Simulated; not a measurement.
# Collinear magnetic orders of NaFeO2

Wanted: the moments of NaFeO2 and the energy of each order that was tried.

Program: an electronic-structure code. Level of theory: PBE with U = 4.5 eV on Fe d; plane-wave spin-polarised DFT, collinear, PAW, self-consistent single point; PAW set soft_1. Results are calculated unless marked as measured.

The database entry behind the starting cell differs from later determinations by our own check (an axis about 1.0 % short against later determinations), so it need not match the best structure at ambient conditions.

### 1. Set-up

Symmetry: R-3m, No. 166, trigonal system. The conventional cell has a = 3.019 Å, b = 3.019 Å, c = 15.934 Å, α = 90.00°, β = 90.00°, γ = 120.00°. Nearest to Na lie 6 O at 2.49 Å. Nearest to Fe lie 6 O at 1.95 Å. Nearest to O lie 3 Fe at 1.95 Å and 3 Na at 2.49 Å. Farther neighbours and most contacts between anions are not listed.

### 2. Start 1: ferro +

A self-consistent run from these starting moments shows which magnetic state they lead to.

All moments start parallel, the simplest order.

Input file input.yaml:

```yaml
crystal:
  lattice:
    - [1.5093688722, 0.8714345246, 5.311356463]
    - [-1.5093688722, 0.8714345246, 5.311356463]
    - [0.0, -1.7428690493, 5.311356463]
  atoms:
    - { symbol: Na, position: [0.0, 0.0, 0.0] }
    - { symbol: Fe, position: [0.5, 0.5, 0.5], spin: 4.0 }
    - { symbol: O, position: [0.778, 0.778, 0.778] }
    - { symbol: O, position: [0.222, 0.222, 0.222] }
magnetization:
  spin_polarized: true
kpoints:
  mp_grid: { grid: [10, 10, 10] }
hamiltonian:
  xc: pbe
  hubbard:
    sites: [{ species: Fe, l: d, u_eff: 4.5 }]
    projectors: ortho-atomic
  pseudopotentials: { kind: paw, paw: { folder: soft_1 } }
scf:
  occupations: { method: fermi_dirac, width: 0.05 }
checkpoint:
  write: ground.run
  compress: false
  write_wavefunctions: false
  write_every: 100000
```

Started as:

```bash
$ dft run input.yaml --threads 4 --pin off --max-ram 8192MiB --backend cpu --events-out ev --progress --plain --runs-dir out
```

Numbers of over 12 decimals in the logs are rounded to 6 here.

Output:

```text
basis.fft_grid_basis auto: the FFT boxes are laid along the combinations [[1, 0, -1], [0, 1, -1], [0, 0, 1]] of the cell's own vectors, 3.019, 3.019 and 5.590 Å long. The dense box has 24×24×40 points. Along the cell's own vectors, as sized, it would have 40×40×40, 2.78 times as many. Of the 12 symmetry operations that the crystal satisfies within crystal.symmetry.tolerance (time reversal apart; of a slab, those that [...]
Engine: dft, x86_64-unknown-linux-gnu
Pseudopotentials: kind: paw
Pseudopotential: Na, paw, valence charge 9, recommended cutoff 420 eV (normal), soft_1/Na.paw
Pseudopotential: Fe, paw, valence charge 16, recommended cutoff 420 eV (normal), soft_1/Fe.paw
Pseudopotential: O, paw, valence charge 6, recommended cutoff 420 eV (normal), soft_1/O.paw
Functional definition: PBE
  parameter kappa = 0.804
  parameter beta = 0.066725
  exchange = pbe_x(kappa = kappa, mu = beta*pi^2/3)
  correlation = pbe_c(beta = beta)
Crystal: 4 atoms, lattice volume = 41.917 Å³
Basis set: ecut = 420 eV, 803 PW (Γ), FFT grids on a1−a3, a2−a3, a3
Bands: 25, of which v1, the nominal top of the filled ones, is band 19 counted from 1 (18 counted from 0)
Symmetry: 12 space group operations
Space group: R-3m (ITA 166), of the structure as read, at distance tolerance 3.5e-5 Å
Magnetic group: BNS 166.97 (UNI 1327), of the structure as read, at distance tolerance 3.5e-5 Å
k-points: 116 of 1000
Non-local potential: Na, projectors of the file, l = 0: 3, l = 1: 2, l = 2: 1
Non-local potential: Fe, projectors of the file, l = 0: 3, l = 1: 2, l = 2: 3, l = 3: 1
Non-local potential: O, projectors of the file, l = 0: 2, l = 1: 2, l = 2: 1
PAW form: soft (Blöchl's): semilocal exchange-correlation on the pseudo side does not see the compensation charge
PAW one-centre angular grid: Na, 110 points (default); XC on 64 Gauss nodes
PAW one-centre angular grid: Fe, 590 points (default); XC on 64 Gauss nodes
PAW one-centre angular grid: O, 110 points (default); XC on 64 Gauss nodes
Initial density: superposition of atomic densities (chi_scale 0.1, normalization cell, long waves kept (reshape's long-wave potential 0.18 eV rms))
Starting moments: Σ|m| = 4 μB on 1 of 4 sites
Initial wavefunctions: pseudopotential atomic-orbital guess
Functional: x = pbe(κ = 0.804, μ = 0.219515), c = pbe(β = 0.066725)
SCF iter   1: F=—  HF=-7099.657394 eV  |F-HF|=—  |Δ(HF+E_count)|=         —  Δρ=6.05e-2 (↑6.05e-2 ↓5.07e-2)  dr2=2.17e0  dr2_m=5.27e-1  M=4.834 μB ∫|m|=4.834 μB  β_m=1.00  ethr=3.10e-3  ⟨swp⟩=5.2  Hψ=22588  notcnv=0
preconditioner: auto → Kerker (q_TF=auto, 2.672 Å⁻¹)  [metal: Δε(μ)=0.002 eV  Ē_g=17.438 eV  σ=0.050 eV  W_gap=0.01  n_scr=16 (ndim 8)  ℏωp=29.8 eV  f_vac=0.000  D(μ)=2.14/eV (n_scr^D=22)]
spin=Collinear: Kerker preconditioning applied to the charge; magnetization (m = ρ↑ − ρ↓) channel mixes plain (no charge-response kernel on spin).
SCF iter   2: F=—  HF=-7099.508856 eV  |F-HF|=—  |Δ(HF+E_count)|=   1.49e-1  Δρ=2.94e-2 (↑2.91e-2 ↓2.94e-2)  dr2=1.24e0  dr2_m=8.45e-2  M=5.000 μB ∫|m|=5.000 μB  β_m=1.00  ethr=3.10e-3  ⟨swp⟩=2.9  Hψ=12069  notcnv=0  defer=200
preconditioner: auto → none  [insulator: Δε(μ)=0.741 eV  Ē_g=17.473 eV  σ=0.050 eV  W_gap=1.00  n_scr=16 (ndim 8)  ℏωp=29.8 eV  f_vac=0.000  D(μ)=0.00/eV (n_scr^D=0)  ε∞_Penn≈3.9]
SCF iter   3: F=—  HF=-7099.350657 eV  |F-HF|=—  |Δ(HF+E_count)|=   1.58e-1  Δρ=1.58e-2 (↑1.45e-2 ↓1.58e-2)  dr2=2.65e-1  dr2_m=5.75e-3  M=5.000 μB ∫|m|=5.000 μB  β_m=0.30  ethr=3.10e-3  ⟨swp⟩=2.6  Hψ=10308  notcnv=0  defer=200
SCF iter   4: F=—  HF=-7099.504975 eV  |F-HF|=—  |Δ(HF+E_count)|=   1.54e-1  Δρ=8.24e-3 (↑5.80e-3 ↓8.24e-3)  dr2=3.50e-2  dr2_m=4.04e-3  M=5.000 μB ∫|m|=5.000 μB  β_m=0.30  ethr=7.17e-4  ⟨swp⟩=2.4  Hψ=11640  notcnv=0  defer=194
SCF iter   5: F=—  HF=-7099.597202 eV  |F-HF|=—  |Δ(HF+E_count)|=   9.22e-2  Δρ=3.58e-3 (↑3.58e-3 ↓3.53e-3)  dr2=6.17e-3  dr2_m=1.22e-3  M=5.000 μB ∫|m|=5.000 μB  β_m=1.00  ethr=9.45e-5  ⟨swp⟩=2.5  Hψ=11060  notcnv=0  defer=192
SCF iter   6: F=—  HF=-7099.642310 eV  |F-HF|=—  |Δ(HF+E_count)|=   4.51e-2  Δρ=1.08e-3 (↑9.21e-4 ↓1.08e-3)  dr2=1.08e-3  dr2_m=4.78e-5  M=5.000 μB ∫|m|=5.000 μB  β_m=1.00  ethr=1.67e-5  ⟨swp⟩=2.0  Hψ=10396  notcnv=0  defer=192
SCF iter   7: F=—  HF=-7099.662080 eV  |F-HF|=—  |Δ(HF+E_count)|=   1.98e-2  Δρ=5.08e-4 (↑3.61e-4 ↓5.08e-4)  dr2=6.51e-5  dr2_m=4.06e-5  M=5.000 μB ∫|m|=5.000 μB  β_m=0.30  ethr=2.93e-6  ⟨swp⟩=2.0  Hψ=8837  notcnv=0  defer=192
SCF iter   8: F=—  HF=-7099.672666 eV  |F-HF|=—  |Δ(HF+E_count)|=   1.06e-2  Δρ=4.53e-4 (↑2.20e-4 ↓4.53e-4)  dr2=1.56e-5  dr2_m=4.09e-5  M=5.000 μB ∫|m|=5.000 μB  β_m=0.30  ethr=1.76e-7  ⟨swp⟩=2.0  Hψ=10014  notcnv=0  defer=192
Mixer restart at iter 8: flushing history
spin-set hold released at iteration 8 (site moments contracting): the magnetisation degrees of freedom join the quasi-Newton model from the next iteration; the mixer history was flushed
SCF iter   9: F=—  HF=-7099.677997 eV  |F-HF|=—  |Δ(HF+E_count)|=   5.33e-3  Δρ=3.67e-4 (↑2.62e-4 ↓3.67e-4)  dr2=6.16e-6  dr2_m=3.41e-5  M=5.000 μB ∫|m|=5.000 μB  β_m=0.65  ethr=4.23e-8  ⟨swp⟩=2.0  Hψ=9886  notcnv=0  defer=192
SCF iter  10: F=—  HF=-7099.683654 eV  |F-HF|=—  |Δ(HF+E_count)|=   5.66e-3  Δρ=6.60e-4 (↑1.93e-4 ↓6.60e-4)  dr2=2.42e-4  dr2_m=2.42e-5  M=5.000 μB ∫|m|=5.000 μB  β_m=0.54  ethr=1.66e-8  ⟨swp⟩=3.1  Hψ=13432  notcnv=0  defer=192
SCF iter  11: F=—  HF=-7099.683611 eV  |F-HF|=—  |Δ(HF+E_count)|=   4.27e-5  Δρ=1.48e-4 (↑1.40e-4 ↓1.48e-4)  dr2=6.59e-6  dr2_m=5.12e-6  M=5.000 μB ∫|m|=5.000 μB  β_m=0.67  ethr=1.66e-8  ⟨swp⟩=2.8  Hψ=10538  notcnv=0  defer=192
SCF iter  12: F=—  HF=-7099.683624 eV  |F-HF|=—  |Δ(HF+E_count)|=   1.34e-5  Δρ=1.29e-4 (↑6.01e-5 ↓1.29e-4)  dr2=6.45e-6  dr2_m=2.20e-6  M=5.000 μB ∫|m|=5.000 μB  β_m=0.78  ethr=1.66e-8  ⟨swp⟩=2.0  Hψ=10125  notcnv=0  defer=192
SCF iter  13: F=—  HF=-7099.683627 eV  |F-HF|=—  |Δ(HF+E_count)|=   2.36e-6  Δρ=6.48e-5 (↑5.12e-5 ↓6.48e-5)  dr2=4.78e-6  dr2_m=1.38e-7  M=5.000 μB ∫|m|=5.000 μB  β_m=0.61  ethr=1.66e-8  ⟨swp⟩=2.0  Hψ=9765  notcnv=0  defer=192
iter 14 met the thresholds in force, and the SCF goes on: an eigenvalue changes by 0.63 meV, over its tolerance of 0.50 meV (output.eigenvalues, Limitations)
SCF iter  14: F=-7099.683625 eV  HF=-7099.683626 eV  |F-HF|=3.87e-8  |Δ(HF+E_count)|=   1.29e-6  Δρ=1.35e-5 (↑6.92e-6 ↓1.35e-5)  dr2=5.94e-8  dr2_m=2.79e-8  M=5.000 μB ∫|m|=5.000 μB  β_m=0.74  ethr=2.70e-10  ⟨swp⟩=1.9  Hψ=15768  notcnv=0
SCF iter  15: F=-7099.683625 eV  HF=-7099.683626 eV  |F-HF|=5.64e-9  |Δ(HF+E_count)|=   2.19e-9  Δρ=3.63e-6 (↑1.11e-6 ↓3.63e-6)  dr2=6.10e-9  dr2_m=1.18e-9  M=5.000 μB ∫|m|=5.000 μB  ethr=1.61e-10  ⟨swp⟩=1.0  Hψ=14524  notcnv=0
SCF 1 converged in 15 iterations: F = -7099.683625 eV  dr2 = 6.10e-9
  greatest PAW one-centre occupation: 1.001 electrons in one spin orbital (limit 2), on the Fe atom at site 1 (counted from 0), in its partial waves of l = 1
SCF converged after 15 iterations
an eigenvalue changed by more than its tolerance at an iteration that met the thresholds in force, so the SCF went on 1 time: the last check found none over its tolerance
Magnetization: 5.0000 μB (21.0000 up, 16.0000 down)
Absolute magnetization: 5.0004 μB (∫|ρ↑−ρ↓|, with the PAW one-centre terms)
Spin contamination: 0.0037 ħ² per cell (⟨S²⟩ above its minimum at these occupations)
Per-site moments (μB) at R_I (Å): [(0.010044, 1.025844), (3.888307, 0.805692), (0.298929, 0.805692), (0.298929, 0.805692)]
Free energy (F): -7099.683625 eV
Harris-Foulkes:  -7099.683626 eV  (|F-HF|=5.64e-9)
Internal energy: -7099.683625 eV  (E = F + TS)
E sigma→0 (E₀):  -7099.683625 eV
Entropy (-TS):   -0.000000 eV (-0.000 meV/atom)
Fermi energy:    10.684612 eV
--- Per-component energies (eV) ---
  E_band       = -532.028599
  E_kinetic    = 775.985895
  E_local      = -4966.984309  (includes V_loc(G=0)·N_el)
  E_nonlocal   = 674.642620
  E_hartree    = 1935.048141
  E_xc         = -291.347698
  E_vxc        = -373.087899  (∫ρ·V_xc dr)
  E_hubbard    = 1.530803  (on-site DFT+U / exact-exchange correction)
  E_vhub       = -10.117708  (the Hubbard potential's part of the band-sum identity)
  E_paw        = -1997.858891  (= ΣΔE_a)
  E_vpaw       = -502.561935  (= ΣTr[D̂ρ^β])
  E_aug_tail   = 0.000498  (compensation charges beyond the density's cutoff)
  E_ewald      = -3230.700684
  E_smearing   = -0.000000  (= −TS)
  E_closure    = -0.000000  (closes the sum)
  Σ components = -7099.683625   (vs F -7099.683625, Δ=0.00e0)
Occupation matrices written to <dir>
```

Run time: 4 s. Hardware: 4 threads of Intel Xeon Platinum 8488C (Sapphire Rapids), shared host; peak memory 0.53 GiB; 14 s of CPU time.

The column dr2 measures how far the density is from self-consistency, as an energy; F and HF (Harris–Foulkes) agree once it is small.

Site moment by atom:

```csv
atom,site moment (μB)
Na1,0.01
Fe2,3.89
O3,0.30
O4,0.30
```

The run ends ferromagnetic, with moments up to 3.89 μB.

### 3. Start 2: antiferro q=(0,1/2,1/2) +−

Wavevectors q are in fractions of the reciprocal vectors of the first cell as typed.

Now an order with opposed moments, at the same cutoff and smearing.

To compare like with like, the orbital state of the lowest run so far is carried over.

This order needs a doubled cell of 8 atoms.

Input file input.yaml:

```yaml
crystal:
  lattice:
    - [1.5093688722, 0.8714345246, 5.311356463]
    - [-3.0187377444, 1.7428690492, 10.622712926]
    - [-1.5093688722, -0.8714345247, 10.622712926]
  atoms:
    - { symbol: Na, position: [0.0, 0.0, 0.0] }
    - { symbol: Na, position: [0.0, 0.5, 0.0] }
    - { symbol: Fe, position: [0.5, 0.0, 0.5], spin: 4.0 }
    - { symbol: Fe, position: [0.5, 0.5, 0.5], spin: -4.0 }
    - { symbol: O, position: [0.778, 0.0, 0.778] }
    - { symbol: O, position: [0.778, 0.5, 0.778] }
    - { symbol: O, position: [0.222, 0.0, 0.222] }
    - { symbol: O, position: [0.222, 0.5, 0.222] }
magnetization:
  spin_polarized: true
kpoints:
  mp_grid: { grid: [10, 5, 10] }
hamiltonian:
  xc: pbe
  hubbard:
    occupation_matrices:
      a1_more:
        matrix:
          - [0.9965, 0.0, 0.0, 0.0, 0.0]
          - [0.0, 0.9963, 0.0, 0.0, 0.0018]
          - [0.0, 0.0, 0.9963, 0.0018, 0.0]
          - [0.0, 0.0, 0.0018, 0.9959, 0.0]
          - [0.0, 0.0018, 0.0, 0.0, 0.9959]
      a1_less:
        matrix:
          - [0.0871, 0.0, 0.0, 0.0, 0.0]
          - [0.0, 0.2104, 0.0, 0.0, -0.1119]
          - [0.0, 0.0, 0.2104, -0.1119, 0.0]
          - [0.0, 0.0, -0.1119, 0.184, 0.0]
          - [0.0, -0.1119, 0.0, 0.0, 0.184]
    sites:
      - { site: 2, l: d, u_eff: 4.5, starting_ns: [{ spin: up, occupation_matrix: a1_more }, { spin: down, occupation_matrix: a1_less }] }
      - { site: 3, l: d, u_eff: 4.5, starting_ns: [{ spin: up, occupation_matrix: a1_less }, { spin: down, occupation_matrix: a1_more }] }
    projectors: ortho-atomic
  pseudopotentials: { kind: paw, paw: { folder: soft_1 } }
scf:
  occupations: { method: fermi_dirac, width: 0.05 }
  lower_state_search: "off"
checkpoint:
  write: ground.run
  compress: false
  write_wavefunctions: false
  write_every: 100000
```

Output:

```text
[...]
Crystal: 8 atoms, lattice volume = 83.833 Å³
Basis set: ecut = 420 eV, 1631 PW (Γ), FFT grids on a1, a2−a3, −2a1+a3
Bands: 50, of which v1, the nominal top of the filled ones, is band 37 counted from 1 (36 counted from 0)
Symmetry: 4 space group operations
[...]
k-points: 156 of 500
[...]
Starting moments: Σ|m| = 8 μB on 2 of 8 sites
Starting magnetic order: antiferromagnet; a translation exchanges its spin sublattices: spin-degenerate at every k-point
[...]
SCF iter   1: F=—  HF=-14199.998250 eV  |F-HF|=—  |Δ(HF+E_count)|=         —  Δρ=5.20e-2 (↑5.20e-2 ↓5.20e-2)  dr2=4.71e0  dr2_m=5.75e-1  M=0.000 μB ∫|m|=8.473 μB  β_m=1.00  ethr=3.10e-3  ⟨swp⟩=5.9  Hψ=27153  notcnv=0  defer=79
[...]
spin=Collinear: Resta preconditioning applied to the charge; magnetization (m = ρ↑ − ρ↓) channel mixes plain (no charge-response kernel on spin).
SCF iter   2: F=—  HF=-14199.363363 eV  |F-HF|=—  |Δ(HF+E_count)|=   6.35e-1  Δρ=2.85e-2 (↑2.85e-2 ↓2.85e-2)  dr2=2.05e0  dr2_m=1.86e-1  M=0.000 μB ∫|m|=8.930 μB  β_m=1.00  ethr=3.10e-3  ⟨swp⟩=2.5  Hψ=15026  notcnv=0  defer=701
[...]
SCF iter  10: F=—  HF=-14199.569460 eV  |F-HF|=—  |Δ(HF+E_count)|=   3.11e-3  Δρ=1.21e-4 (↑1.21e-4 ↓1.21e-4)  dr2=2.28e-5  dr2_m=5.43e-6  M=0.000 μB ∫|m|=8.906 μB  β_m=0.30  ethr=3.84e-8  ⟨swp⟩=2.0  Hψ=12586  notcnv=0  defer=1005
[...]
spin-set hold released at iteration 10 (settled: charge residual and site-moment steps within their bounds): the magnetisation degrees of freedom join the quasi-Newton model from the next iteration; the mixer history was flushed
SCF iter  11: F=—  HF=-14199.571162 eV  |F-HF|=—  |Δ(HF+E_count)|=   1.70e-3  Δρ=1.06e-4 (↑1.06e-4 ↓1.06e-4)  dr2=8.72e-6  dr2_m=6.39e-6  M=0.000 μB ∫|m|=8.906 μB  β_m=0.65  ethr=3.08e-8  ⟨swp⟩=2.0  Hψ=12566  notcnv=0  defer=1005
[...]
SCF iter  15: F=-14199.572846 eV  HF=-14199.572846 eV  |F-HF|=3.23e-8  |Δ(HF+E_count)|=   2.24e-7  Δρ=7.67e-6 (↑7.67e-6 ↓7.67e-6)  dr2=7.59e-8  dr2_m=1.65e-8  M=0.000 μB ∫|m|=8.908 μB  ethr=1.35e-10  ⟨swp⟩=3.0  Hψ=16212  notcnv=0
SCF 1 converged in 15 iterations: F = -14199.572846 eV  dr2 = 7.59e-8
[...]
SCF converged after 15 iterations
Magnetization: 0.0000 μB (37.0000 up, 37.0000 down)
Absolute magnetization: 8.9187 μB (∫|ρ↑−ρ↓|, with the PAW one-centre terms)
[...]
Per-site moments (μB) at R_I (Å): [(0.010061, 1.025844), (-0.010061, 1.025844), (3.829222, 0.805692), (-3.829222, 0.805692), (-0.085021, 0.805692), (0.085021, 0.805692), (-0.085021, 0.805692), (0.085021, 0.805692)]
Free energy (F): -14199.572846 eV
[...]
Internal energy: -14199.572846 eV  (E = F + TS)
E sigma→0 (E₀):  -14199.572846 eV
Entropy (-TS):   -0.000000 eV (-0.000 meV/atom)
Fermi energy:    10.737633 eV
[...]
--- Specified on-site occupations, and those of the state reported ---
  electrons in the specified blocks: 11.7136 specified, 11.7821 found
  site 2 (l=d) ↓: largest change of an orbital's occupation 0.0289; electrons 0.8759 specified, 0.9202 found; spectral distance 0.0366
  site 3 (l=d) ↑: largest change of an orbital's occupation 0.0289; electrons 0.8759 specified, 0.9202 found; spectral distance 0.0366
[...]
Occupation matrices written to <dir>
```

It took 10 s on 4 threads; peak memory 1.2 GiB.

Site moment by atom:

```csv
atom,site moment (μB)
Na1,0.01
Na2,-0.01
Fe3,3.83
Fe4,-3.83
O5,-0.09
O6,0.09
O7,-0.09
O8,0.09
```

The run ends antiferromagnetic, with moments up to 3.83 μB, 25.7 meV an atom below the first run in free energy.

### 4. Start 3: antiferro q=(0,0,1/2) +−

A self-consistent run from these starting moments shows which magnetic state they lead to.

To compare like with like, the orbital state of the lowest run so far is carried over.

The cell is doubled to 8 atoms to hold this order.

This run holds the same structure in another cell (b 11.180 → 5.590 Å, c 10.765 → 11.180 Å, α 15.7 → 31.3°, β 27.5 → 31.3°).

Input file input.yaml:

```yaml
crystal:
  lattice:
    - [1.5093688722, 0.8714345246, 5.311356463]
    - [-1.5093688722, 0.8714345246, 5.311356463]
    - [0.0, -3.4857380986, 10.622712926]
  atoms:
    - { symbol: Na, position: [0.0, 0.0, 0.0] }
    - { symbol: Na, position: [0.0, 0.0, 0.5] }
    - { symbol: Fe, position: [0.5, 0.5, 0.25], spin: 4.0 }
    - { symbol: Fe, position: [0.5, 0.5, 0.75], spin: -4.0 }
    - { symbol: O, position: [0.778, 0.778, 0.389] }
    - { symbol: O, position: [0.778, 0.778, 0.889] }
    - { symbol: O, position: [0.222, 0.222, 0.111] }
    - { symbol: O, position: [0.222, 0.222, 0.611] }
magnetization:
  spin_polarized: true
kpoints:
  mp_grid: { grid: [10, 10, 5] }
hamiltonian:
  xc: pbe
  hubbard:
    occupation_matrices:
      a1_more:
        matrix:
          - [0.9959, 0.0001, 0.0001, 0.0001, 0.0001]
          - [0.0001, 0.9935, 0.001, -0.0004, 0.0036]
          - [0.0001, 0.001, 0.9924, 0.0042, -0.0004]
          - [0.0001, -0.0004, 0.0042, 0.9944, 0.0002]
          - [0.0001, 0.0036, -0.0004, 0.0002, 0.9946]
      a1_less:
        matrix:
          - [0.1071, -0.0047, -0.0027, -0.0043, -0.0074]
          - [-0.0047, 0.2143, -0.0105, -0.0029, -0.105]
          - [-0.0027, -0.0105, 0.2264, -0.1017, -0.0029]
          - [-0.0043, -0.0029, -0.1017, 0.1893, -0.0054]
          - [-0.0074, -0.105, -0.0029, -0.0054, 0.1831]
    sites:
      - { site: 2, l: d, u_eff: 4.5, starting_ns: [{ spin: up, occupation_matrix: a1_more }, { spin: down, occupation_matrix: a1_less }] }
      - { site: 3, l: d, u_eff: 4.5, starting_ns: [{ spin: up, occupation_matrix: a1_less }, { spin: down, occupation_matrix: a1_more }] }
    projectors: ortho-atomic
  pseudopotentials: { kind: paw, paw: { folder: soft_1 } }
scf:
  occupations: { method: fermi_dirac, width: 0.05 }
  lower_state_search: "off"
checkpoint:
  write: ground.run
  compress: false
  write_wavefunctions: false
  write_every: 100000
```

Output:

```text
Warning: crystal.symmetry: narrowed to the stabiliser of the occupation matrices — unitary ops 4 → 2, anti-unitary 4 → 2; lowered by the specified shells (site 2, l: d), (site 3, l: d); largest admitted image defect 4.4e-16, smallest excluded 2.1e-2 — at a splitting's scale: the group the occupation matrices' own texture admits
[...]
Crystal: 8 atoms, lattice volume = 83.833 Å³
[...]
Free energy (F): -14199.574564 eV
[...]
Internal energy: -14199.574564 eV  (E = F + TS)
E sigma→0 (E₀):  -14199.574564 eV
Entropy (-TS):   -0.000000 eV (-0.000 meV/atom)
Fermi energy:    10.739242 eV
[...]
--- Specified on-site occupations, and those of the state reported ---
  electrons in the specified blocks: 11.7820 specified, 11.7822 found
[...]
Occupation matrices written to <dir>
[key lines of the parts left out:]
SCF converged after 15 iterations
Magnetization: 0.0000 μB (37.0000 up, 37.0000 down)
```

Elapsed: 15 s, on 4 threads; peak memory 1.6 GiB.

Site moment by atom:

| atom | site moment (μB) |
| --- | --- |
| Na1 | 0.00 |
| Na2 | 0.00 |
| Fe3 | 3.83 |
| Fe4 | -3.83 |
| O5 | 0.08 |
| O6 | -0.08 |
| O7 | 0.08 |
| O8 | -0.08 |

The run ends antiferromagnetic, with moments up to 3.83 μB, 25.9 meV an atom below the first run in free energy.

[end of part 1 of 2]

[Logs and program files are shortened in this print: banners, set-up blocks, solver, clock and traceback lines can be left out without a mark of their own.]

[Logs are printed without paths, hosts, clocks, repeated set-up lines and the standing remarks that a program may print on its own settings, such as how far it seeks lower states.]

[Hosts, paths, dates, database ids (printed as entryN), source tags and the programs' standing remarks are cut or masked in the printed files.]

[Where a cell is said to come from a database of computed structures, the database is the Materials Project.]
